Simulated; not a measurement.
# C_Sr (−1) in a 54-atom cell of SrO (Fm-3m), part 2 of 2

Wanted: the geometry of C_Sr at charge −1 in SrO (Fm-3m), and the states that it brings. We take a cell of 54 host atoms with 1 Sr taken out and 1 C put in.

Plane-wave PAW DFT, r2SCAN; relaxation and single points of a defect supercell at fixed charge in a uniform background.

So far. Step 2 (Relaxation, r2SCAN): Among the atoms that came to bonding distance: O48–C27 1.25 Å (from 2.58).

### 3. Single point

Level of this step: plane-wave PAW DFT, r2SCAN; single point of a charged defect supercell on the structure relaxed with r2SCAN; PAW set soft_1.

Defect states can disperse in a cell of this size, so the energy is taken again at a 2×2×2 shifted mesh, on the relaxed structure. This run also reports how far each state near the gap is spread, and the spin density at the nuclei.

The sampling is now a 2×2×2 shifted mesh.

The input, qm1_M1.point/input.yaml:

```yaml
crystal:
  checkpoint: "../qm1_M1.relax.run"
  host: checkpoint
total_charge: -1
basis:
  ecutwfc: 500
  xc_grid: 2
hamiltonian:
  xc: r2scan
  pseudopotentials: { kind: paw, paw: { folder: soft_1 } }
kpoints:
  mp_grid: { grid: [2, 2, 2], shift: [0.5, 0.5, 0.5] }
magnetization:
  spin_polarized: true
  initial_magnetization: 1
  spin_locking: { lock_magnetization: hard }
scf:
  occupations: { method: fermi_dirac, width: 0.01 }
  max_iter: 80
output:
  forces: true
  eigenvalues: true
  charged_corrections:
    epsilon: 3.86
    static_epsilon: 21.43
    defect_position: [0.5, 0.5, 0.5]
  eigenstates: { localisation: true }
  populations: true
  efg: {}
checkpoint:
  read: "../qm1_M1.relax.run"
  write: "../qm1_M1.point.run"
  compress: false
  write_wavefunctions: false
  write_every: 100000
```

The run is started by

```
$ dft run input.yaml --threads 8 --pin off --max-ram 15073MiB --backend cpu --events-out ev --progress --plain --runs-dir out
```

Numbers of over 12 decimals in the logs are rounded to 6 here.

The log of the run:

```text
[...]
crystal.checkpoint: the structure is that of <dir>, a `relax` run, at its step 15: its result, under r2scan at a charge of -1 e; 54 atoms read, 0 with a starting moment; crystal.structure_sha256 for this input is
Sr: output.efg is read without spin–orbit coupling, which moves field gradients at and beside such atoms by some per cent and up to a factor of two; PAW files take it under magnetization.noncollinear and magnetization.spin_orbit
[...]
Crystal: 54 atoms, lattice volume = 927.516 Å³
Basis set: ecut = 500 eV, 23505 PW (Γ), exchange–correlation on 160×160×160 points (8 copies of the dense FFT grid, shifted against one another)
Bands: 268, of which v1, the nominal top of the filled ones, is band 214 counted from 1 (213 counted from 0)
Symmetry: 1 space group operations
[...]
k-points: 4 of 8 (time reversal used)
[...]
Stability of the state it starts from, as read at its close in the collinear treatment: not read, because the mixer in use, unlike msr1, does not test its closes by its own steps (another_mixer); its run was given moments
Starting moments: Σ|m| = 1 μB on 54 of 54 sites; this step starts from the density that it was given
[...]
SCF iter  13: F=-108109.710130 eV  HF=-108109.710130 eV  |F-HF|=1.02e-10  |Δ(HF+E_count)|=   4.02e-8  Δρ=3.08e-7 (↑3.08e-7 ↓2.20e-7)  dr2=1.34e-9  dr2_τ=2.36e-11  dr2_m=9.09e-11  M=1.000 μB ∫|m|=1.110 μB  ethr=2.63e-12  ⟨swp⟩=6.0  Hψ=7505  notcnv=0
SCF 1 converged in 13 iterations: F = -108109.710130 eV  dr2 = 1.34e-9
[...]
this state was not tested for a lower state beside it, because the mixer in use, unlike msr1, does not test its closes by its own steps (another_mixer; see scf.mixing.algorithm and scf.lower_state_search)
SCF converged after 13 iterations
Magnetization: 1.0000 μB (214.0000 up, 213.0000 down)
Absolute magnetization: 1.1091 μB (∫|ρ↑−ρ↓|, with the PAW one-centre terms)
[...]
Per-site moments (μB) at R_I (Å): [(3.955799475250426e-5, 1.057341), (0.000674081, 1.009791), (2.535713697996459e-5, 1.060105), [... 51 left out ...]
Free energy (F): -108109.710130 eV
[...]
Internal energy: -108109.710130 eV  (E = F + TS)
E sigma→0 (E₀):  -108109.710130 eV
Fermi energy:    9.498279 (↑ 9.498279, ↓ 8.835813) eV
[...]
--- Forces (eV/Å), atoms counted from 1 ---
  atom   1  Sr     0.00256185     0.00162359    -0.00108239
  atom   2  O      0.00071552     0.01251001     0.00666552
  [... 8 atoms left out ...]
  atom  11  Sr    -0.00043236     0.00059633     0.00325413
  [... 3 atoms left out ...]
  atom  15  Sr    -0.00331142    -0.01076130    -0.00157891
  [... 9 atoms left out ...]
  atom  25  Sr    -0.00436856    -0.00121412    -0.00060537
  [... 1 atom left out ...]
  atom  27  C     -0.00211736    -0.02998720    -0.00400470
  [... 2 atoms left out ...]
  atom  30  O      0.00004762    -0.00337818    -0.00827556
  [... 3 atoms left out ...]
  atom  34  O      0.00383774     0.00725308     0.00450761
  [... 1 atom left out ...]
  atom  36  O     -0.00298180    -0.00495714     0.00256889
  [... 9 atoms left out ...]
  atom  46  O     -0.00783874    -0.00681358    -0.00041342
  [... 1 atom left out ...]
  atom  48  O      0.01346311     0.05128631     0.00484614
  [... 3 atoms left out ...]
  atom  52  O      0.00401656     0.01354606     0.01213631
  [... 2 atoms left out ...]
  max |Σ_I F_I| component: 2.11e-3 eV/Å
--- PAW observables at the nuclei: V_zz in 10²¹ V/m², potentials from the cell's mean, atoms counted from 1 ---
  [... 20 lines on atoms farther from the defect left out ...]
  atom  11  Sr V_zz =    -3.359685   η = 0.1983   by run symmetry: allowed
            electrostatic potential = -5510.942340 V   contact ρ = 414135.614275 e/Å³   contact ρ_s (e/Å³): all electrons -0.015236, valence -0.015168
  [... 6 lines on atoms farther from the defect left out ...]
  atom  15  Sr V_zz =    +2.711212   η = 0.9268   by run symmetry: allowed
[...]
atom  25  Sr V_zz =    +2.614164   η = 0.8678   by run symmetry: allowed
[...]
atom  27  C  V_zz =    +8.383793   η = 0.0292   by run symmetry: allowed
[...]
atom  30  O  V_zz =    -1.944872   η = 0.0222   by run symmetry: allowed
[...]
atom  34  O  V_zz =    -0.820320   η = 0.5810   by run symmetry: allowed
[...]
atom  36  O  V_zz =    +0.763349   η = 0.9509   by run symmetry: allowed
[...]
atom  46  O  V_zz =    +0.775977   η = 0.6449   by run symmetry: allowed
[...]
atom  48  O  V_zz =    -8.071234   η = 0.3184   by run symmetry: allowed
[...]
atom  52  O  V_zz =    -1.942515   η = 0.0128   by run symmetry: allowed
[...]
--- Charged-cell corrections in eV (Makov–Payne, q = -1.000 e, ε = 3.860 of the electrons, 21.430 with the ions) ---
[...]
E_corr1          = +0.552417  (monopole, q²α_M/2εL)
  F Makov-Payne    = n/a  (the rows are of the electrons' constant alone; dft place-levels tells what screens the charge)
[...]
--- Band table (eV; the first three rows and the last of 8) ---
[...]
[... further k-points left out ...]
--- Löwdin populations: 54 sites ---
  site symbol       q [e]    m [muB]
     0     Sr      8.3329     0.0000
     1      O      7.3951     0.0004
  [... 8 atoms left out ...]
    10     Sr      8.3290     0.0002
  [... 3 atoms left out ...]
    14     Sr      8.3258    -0.0001
  [... 9 atoms left out ...]
    24     Sr      8.3260    -0.0001
  [... 1 atom left out ...]
    26      C      4.2028     0.7432
  [... 2 atoms left out ...]
    29      O      7.3808     0.0212
  [... 3 atoms left out ...]
    33      O      7.3870    -0.0001
  [... 1 atom left out ...]
    35      O      7.3603    -0.0038
  [... 9 atoms left out ...]
    45      O      7.3596    -0.0038
  [... 1 atom left out ...]
    47      O      6.5487     0.1495
  [... 3 atoms left out ...]
    51      O      7.3809     0.0210
  [... 2 atoms left out ...]
  spilling = 0.018367 (of n_electrons = 427.000000)
```

Elapsed: 3.8 min, on 8 threads of Arm Neoverse V1, shared host; peak memory 10 GiB.

Under r2SCAN at a 2×2×2 shifted mesh the largest force component on this structure is 0.05 eV/Å.

States next to the filling edge at the first k-point, on the run's own zero (eigenstates.tsv). The participation number counts the atoms that a state is spread over, of 54; bands count from 0.

```tsv
spin	band	energy (eV)	occupation	participation	largest share on	share
down	207	7.162	1.00	10.7	O52	0.19
down	208	7.178	1.00	14.3	O30	0.15
down	209	7.222	1.00	9.3	O52	0.18
down	210	7.232	1.00	9.3	O30	0.20
down	211	7.357	1.00	7.5	O36	0.25
down	212	7.501	1.00	4.5	O52	0.33
down	213	10.181	0.00	3.0	C27	0.54
down	214	10.957	0.00	4.4	C27	0.44
down	215	11.559	0.00	40.9	Sr1	0.04
down	216	11.664	0.00	44.6	Sr1	0.04
down	217	11.729	0.00	44.5	Sr7	0.04
up	208	7.152	1.00	10.7	O52	0.19
up	209	7.201	1.00	11.3	O14	0.12
up	210	7.218	1.00	12.0	O52	0.14
up	211	7.343	1.00	8.3	O36	0.23
up	212	7.432	1.00	5.4	O52	0.29
up	213	9.039	1.00	2.8	C27	0.55
up	214	9.931	0.00	2.8	C27	0.56
up	215	11.544	0.00	41.1	Sr1	0.04
up	216	11.639	0.00	44.5	Sr1	0.04
up	217	11.698	0.00	46.0	Sr7	0.04
up	218	12.186	0.00	44.0	Sr37	0.04
```

Under r2SCAN at the first k-point of a 2×2×2 shifted mesh, the highest filled state is spin up, spread over 3 of 54 atoms, and the lowest empty one, 0.89 eV above it, is spin up, spread over 3 of 54 atoms.

Löwdin populations of the atoms near the centre, and their excess over far atoms of the same element, which can also hold differences between inequivalent host sites (the log counts sites from 0):

```tsv
atom	distance from the centre (Å)	electrons	excess
C27	1.41	4.203	-
O48	2.66	6.549	-0.829
O46	2.81	7.360	-0.019
O36	2.81	7.360	-0.018
O34	2.82	7.387	0.009
O30	2.87	7.381	0.003
O52	2.87	7.381	0.003
Sr15	3.52	8.326	-0.006
```

The largest moments in the atoms' spheres: C27 0.20, O48 0.09, O30 0.03, O52 0.03, Sr45 0.01, Sr23 0.01 μB.

Contact couplings A = (2/3) μ0 ge μB gN μN ρs / (2S h), for each element's most abundant magnetic isotope:

```tsv
atom	isotope	distance from the centre (Å)	contact spin density (e/Å³)	A (MHz)
C27	13C	1.41	0.360	59.9
O48	17O	2.66	0.203	-18.2
O30	17O	2.87	0.113	-10.1
O52	17O	2.87	0.111	-10.0
Sr5	87Sr	5.21	0.0620	-1.8
Sr49	87Sr	5.21	0.0607	-1.7
O36	17O	2.81	-0.0168	1.5
Sr23	87Sr	3.65	-0.0514	1.5
Sr45	87Sr	3.65	-0.0466	1.3
O46	17O	2.81	-0.0144	1.3
```

From the caveats of place-levels on the r2SCAN run of this state at a 2×2×2 shifted mesh, each cut to its opening words:

- charge −1 (1 μB): its alignment with the host at atomic sites is doubtful: the cell is too small to show whether the defect's potential has decayed: take a larger one
- charge −1 (1 μB): flagged: stability check not made

### 4. Summary of results

```yaml
charge: −1
total_moment: 1.00 μB, locked in the input
energy_gained_in_the_first_finished_relaxation_of_this_state_as_set_up: 4.97 eV, from the randomly displaced start
largest_displacement_from_the_ideal_sites: 1.42 Å
neighbours_of_c27: O 1.25, Sr 2.88, Sr 2.89, Sr 2.94, Sr 3.02, O 3.11, O 3.17 Å
correction_by_place_levels_image_charge_and_alignment_r2scan: 0.41 eV
move_of_c27_off_its_site: 1.42 Å
highest_filled_state_at_the_first_k_point: spin up, spread over 3 of 54 atoms
lowest_empty_state_at_the_first_k_point: 0.89 eV above it, spin up, spread over 3 of 54 atoms
largest_contact_hyperfine_coupling: 60 MHz (13C, C27)
```

At charge −1 the cell relaxes by 4.97 eV from its start (a figure that depends in part on that start) in its first finished relaxation; after the last one (r2SCAN) atoms stand up to 1.42 Å from the ideal sites; at the first k-point the highest filled state is spread over 3 of 54 atoms and the lowest empty one lies 0.89 eV above it. place-levels (r2SCAN) holds charge −1 at 1 μB, and puts (0/−1) at 2.61 eV (no change of the lowest state) above the valence top, with a gap of 3.80 eV. The energy fell by 4.972 eV from the randomly displaced start; against the sites as typed, C27 ends farthest off, by 1.42 Å, once the mean shift is taken out. C27 ends 1.41 Å from where it was put, so the defect's name tells the start alone. Against a neutral run at the same places, place-levels reads the difference in charge as narrow (1.22 Å where it is widest against the cell, wide from 1.55 Å); the carrier so read can be that of either run. What this leaves open: r2SCAN makes the gap too small and tends to spread out bound carriers.

[Logs are printed without paths, hosts, clocks, repeated set-up lines and the standing remarks that a program may print on its own settings, such as how far it seeks lower states.]

[Hosts, paths, dates, database ids (printed as entryN), source tags and the programs' standing remarks are cut or masked in the printed files.]

[A defect's name tells the site on which it was built; relaxed atoms can leave that site.]

[For some hosts the program warned that the k-mesh of the response run may be too coarse for force constants and the static dielectric constant; such warnings are not shown here.]
